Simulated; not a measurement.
# EuGa4: parallel and opposed starts

Wanted: the moments of EuGa4 and the energy of each order that was tried.

Calculated with an electronic-structure code; LDA with U = 6 eV on Eu f; plane-wave spin-polarised DFT, collinear, default PAW files, self-consistent single point.

**What experiment says.**

“Weyl nodal ring states and Landau quantization with very large magnetoresistance in square-net magnet EuGa4” (2022, arxiv:2208.06407) reports for EuGa4, BaAl4-type tetragonal, by isothermal magnetisation (single crystal, spin-polarised phase, 2 K): moment (saturation moment per Eu, field along c above 7.4 T) 7 μB [field-induced spin-polarised phase above 7.4 T, not the zero-field antiferromagnetic …].

Report form: the programs' logs are mostly left out.

The database entry behind the starting cell differs from later determinations by our own check (about 0.5 % long), so it need not match the best structure at ambient conditions.

In doubt: couplings from runs with rigid moments are approximate, which bears on exchange couplings and what follows from them.

### Step 1. The structure

Symmetry: I4/mmm, No. 139, tetragonal system. Conventional cell: a = 4.420 Å, b = 4.420 Å, c = 10.720 Å, α = 90.00°, β = 90.00°, γ = 90.00°. Nearest to Eu lie 16 Ga at 3.38 to 3.47 Å. Nearest to Ga lie 8 Ga at 2.61 to 3.13 Å and 4 Eu at 3.47 Å. Nearest to Ga lie 5 Ga at 2.57 to 2.61 Å and 4 Eu at 3.38 Å. Farther neighbours are not listed.

### Step 2. Order 1, typed as ferro +

The first start has every moment pointing the same way.

input.yaml

```yaml
crystal:
  lattice:
    - [-2.21, 2.21, 5.36]
    - [2.21, -2.21, 5.36]
    - [2.21, 2.21, -5.36]
  atoms:
    - { symbol: Eu, position: [0.0, 0.0, 0.0], spin: 7.0 }
    - { symbol: Ga, position: [0.75, 0.25, 0.5] }
    - { symbol: Ga, position: [0.25, 0.75, 0.5] }
    - { symbol: Ga, position: [0.38, 0.38, 0.0] }
    - { symbol: Ga, position: [0.62, 0.62, 0.0] }
magnetization:
  spin_polarized: true
kpoints:
  mp_grid: { grid: [12, 12, 12] }
hamiltonian:
  xc: lda
  hubbard:
    sites: [{ species: Eu, l: f, u_eff: 6.0 }]
    projectors: ortho-atomic
scf:
  occupations: { method: fermi_dirac, width: 0.15 }
checkpoint:
  write: ground.run
  compress: false
  write_wavefunctions: false
  write_every: 100000
```

Started as:

```sh
dft run input.yaml --threads 4 --pin off --max-ram 8192MiB --backend cpu --events-out ev --progress --plain --runs-dir out
```

Elapsed: 74 s, on 4 threads of Arm Neoverse V1, shared host; peak memory 1.5 GiB; 4.6 min of CPU time.

Site moment by atom:

```
atom  site moment (μB)
 Eu1              6.95
 Ga2             -0.01
 Ga3             -0.01
 Ga4             -0.01
 Ga5             -0.01
```

The run ends ferromagnetic, with moments up to 6.95 μB.

### Step 3. Run 2 (antiferro q=(0,0,1/2) +−)

Wavevectors q are in fractions of the reciprocal vectors of the first cell as typed.

Now an order with opposed moments, at the same cutoff and smearing.

The cell is doubled to 10 atoms to hold this order.

input.yaml, the sections that differ from step 2:

```yaml
crystal:
  lattice:
    - [-2.21, 2.21, 5.36]
    - [2.21, -2.21, 5.36]
    - [4.42, 4.42, -10.72]
  atoms:
    - { symbol: Eu, position: [0.0, 0.0, 0.0], spin: 7.0 }
    - { symbol: Eu, position: [0.0, 0.0, 0.5], spin: -7.0 }
    - { symbol: Ga, position: [0.75, 0.25, 0.25] }
    - { symbol: Ga, position: [0.75, 0.25, 0.75] }
    - { symbol: Ga, position: [0.25, 0.75, 0.25] }
    - { symbol: Ga, position: [0.25, 0.75, 0.75] }
    - { symbol: Ga, position: [0.38, 0.38, 0.0] }
    - { symbol: Ga, position: [0.38, 0.38, 0.5] }
    - { symbol: Ga, position: [0.62, 0.62, 0.0] }
    - { symbol: Ga, position: [0.62, 0.62, 0.5] }
kpoints:
  mp_grid: { grid: [12, 12, 6] }
# magnetization, hamiltonian, scf, checkpoint: as in step 2
```

The job ended after 5.8 min (4 threads; peak memory 4.5 GiB).

Site moment by atom:

```
atom  site moment (μB)
 Eu1              6.95
 Eu2             -6.95
 Ga3              0.00
 Ga4              0.00
 Ga5              0.00
 Ga6              0.00
 Ga7              0.00
 Ga8              0.00
 Ga9              0.00
Ga10              0.00
```

The run ends antiferromagnetic, with moments up to 6.95 μB.

### Step 4. Order 3, typed as antiferro q=(1/2,1/2,1/2) +−

A self-consistent run from these starting moments shows which magnetic state they lead to.

This order needs a doubled cell of 10 atoms.

This run holds the same structure in another cell (a 6.205 → 12.409 Å, b 6.205 → 10.720 Å, c 12.409 → 4.420 Å, α 138.3 → 90.0°, β 138.3 → 69.1°, γ 60.5 → 30.2°).

input.yaml, the sections that differ from step 3:

```yaml
crystal:
  lattice:
    - [-4.42, 4.42, 10.72]
    - [0.0, 0.0, 10.72]
    - [0.0, 4.42, 0.0]
  atoms:
    - { symbol: Eu, position: [0.0, 0.0, 0.0], spin: 7.0 }
    - { symbol: Eu, position: [0.5, 0.0, 0.0], spin: -7.0 }
    - { symbol: Ga, position: [0.0, 0.25, 0.5] }
    - { symbol: Ga, position: [0.5, 0.25, 0.5] }
    - { symbol: Ga, position: [0.5, 0.75, 0.5] }
    - { symbol: Ga, position: [0.0, 0.75, 0.5] }
    - { symbol: Ga, position: [0.0, 0.38, 0.0] }
    - { symbol: Ga, position: [0.5, 0.38, 0.0] }
    - { symbol: Ga, position: [0.0, 0.62, 0.0] }
    - { symbol: Ga, position: [0.5, 0.62, 0.0] }
kpoints:
  mp_grid: { grid: [6, 12, 12] }
# magnetization, hamiltonian, scf, checkpoint: as in step 3
```

The job ended after 4 min (4 threads; peak memory 3.2 GiB; 16 min of CPU time).

Site moment by atom:

```
atom  site moment (μB)
 Eu1              6.96
 Eu2             -6.96
 Ga3              0.00
 Ga4              0.00
 Ga5              0.00
 Ga6              0.00
 Ga7              0.00
 Ga8              0.00
 Ga9              0.00
Ga10              0.00
```

The run ends antiferromagnetic, with moments up to 6.96 μB, 0.575 meV an atom below the first run in free energy.

### Step 5. Start 4: antiferro q=(0,1/2,0) +−

The cell is doubled to 10 atoms to hold this order.

This run holds the same structure in another cell (a 12.409 → 6.205 Å, b 10.720 → 12.409 Å, c 4.420 → 6.205 Å, α 90.0 → 138.3°, β 69.1 → 138.3°, γ 30.2 → 60.5°).

input.yaml, the sections that differ from step 4:

```yaml
crystal:
  lattice:
    - [-2.21, 2.21, 5.36]
    - [4.42, -4.42, 10.72]
    - [2.21, 2.21, -5.36]
  atoms:
    - { symbol: Eu, position: [0.0, 0.0, 0.0], spin: 7.0 }
    - { symbol: Eu, position: [0.0, 0.5, 0.0], spin: -7.0 }
    - { symbol: Ga, position: [0.75, 0.125, 0.5] }
    - { symbol: Ga, position: [0.75, 0.625, 0.5] }
    - { symbol: Ga, position: [0.25, 0.375, 0.5] }
    - { symbol: Ga, position: [0.25, 0.875, 0.5] }
    - { symbol: Ga, position: [0.38, 0.19, 0.0] }
    - { symbol: Ga, position: [0.38, 0.69, 0.0] }
    - { symbol: Ga, position: [0.62, 0.31, 0.0] }
    - { symbol: Ga, position: [0.62, 0.81, 0.0] }
kpoints:
  mp_grid: { grid: [12, 6, 12] }
# magnetization, hamiltonian, scf, checkpoint: as in step 4
```

Elapsed: 6.5 min, on 4 threads; peak memory 6.6 GiB.

Residual by cycle:

cycle, log10 residual and a bar from the least value:
```
        1        0.6 ##############################
        2        0.3 ############################
        3       -0.4 ########################
        4       -1.5 #################
        5       -2.1 ##############
        6       -2.6 ###########
        7       -3.3 #######
        8       -4.5
```

The run was cut off at its time limit.

After 8 cycles the residual stands at 3.4e-5.

### Step 6. The states side by side

Lowest of the starts tried; no proof of the ground state. Ranking, by row:

```
                 typed order        final state  order kept  energy over the lowest (meV an atom)  energy (meV a magnetic atom)  largest moment (μB)  net moment (μB a cell)  atoms
antiferro q=(1/2,1/2,1/2) +-  antiferromagnetic         yes                                     0                             0                6.956                       0     10
                     ferro +      ferromagnetic         yes                                 0.575                         2.875                6.946                   7.029      5
    antiferro q=(0,0,1/2) +-  antiferromagnetic         yes                                 0.613                         3.064                 6.95                       0     10
```

### Step 7. Do the couplings give these energies?

Couplings from a run on the lowest state (rigid moments), for some of the shells:

```
 pair  distance (Å)  mean J (meV)  range within the shell (meV)
Eu–Eu          4.42         0.182                             0
Eu–Eu          6.20        0.0049                             0
Eu–Eu          6.25        0.0280                             0
Eu–Eu          8.81       -0.0369                             0
Eu–Eu          8.84       0.00103                             0
Eu–Eu          9.88       0.00728                             0
Eu–Eu         10.72        0.0225                             0
```

With E = −Σ J e·e over ordered pairs, summed pair by pair out to 10.80 Å, the orders cost (meV a magnetic atom):

```
                 typed order  self-consistent  from the couplings
antiferro q=(1/2,1/2,1/2) +-              0.0                 0.0
                     ferro +              2.9                 2.1
    antiferro q=(0,0,1/2) +-              3.1                 2.6
```

### Step 8. Results

| Item | Value |
| --- | --- |
| lowest state found | antiferromagnetic (typed antiferro q=(1/2,1/2,1/2) +−) |
| largest site moment in that state | 6.96 μB |
| net moment a cell in that state | 0 μB |
| next state | ferromagnetic, 2.88 meV a magnetic atom higher |

In words: Of the runs that finished, the antiferromagnetic state from the start «antiferro q=(1/2,1/2,1/2) +−» lies lowest, with moments up to 6.96 μB, 2.9 meV a magnetic atom below the next, a ferromagnetic state. The moments on Eu change by no more than 1 % between the orders, so they keep their size. The couplings rank the orders as the self-consistent runs do; the largest miss is 0.774 meV, on an order at 2.88 meV. Not in the ranking, since the run did not finish: «antiferro q=(0,1/2,0) +−».

What this leaves open: Only free energies at a smearing of 0.15 eV are compared; with states at the Fermi level the differences shift at zero width. Only the starts of this study were tried; further patterns, canted and longer-period orders are not in the ranking. Computed site moments are spin alone, and a bulk measurement is set against the net moment of the parallel state; measured ones hold the orbital part as well. The cell is a database entry; whether it is the phase that this substance takes at low temperature was not checked, so the results belong to this structure alone. The 4f shell is half filled, so it carries no orbital moment to first order.

Calculation against experiment:

```
                                     quantity  measured  LDA with U = 6 eV on Eu f
moment (net of the parallel state, a Eu) (μB)         7              7.03 (+0.4 %)
```

Measured values from arxiv:2208.06407 (2022).

How well it matches: The moment is off by +0.4 %. No cell relaxation is part of this session.

[Logs and program files are shortened in this print: banners, set-up blocks, solver, clock and traceback lines can be left out without a mark of their own.]

[Logs are printed without paths, hosts, clocks, repeated set-up lines and the standing remarks that a program may print on its own settings, such as how far it seeks lower states.]

[Hosts, paths, dates, database ids (printed as entryN), source tags and the programs' standing remarks are cut or masked in the printed files.]

[Where a cell is said to come from a database of computed structures, the database is the Materials Project.]
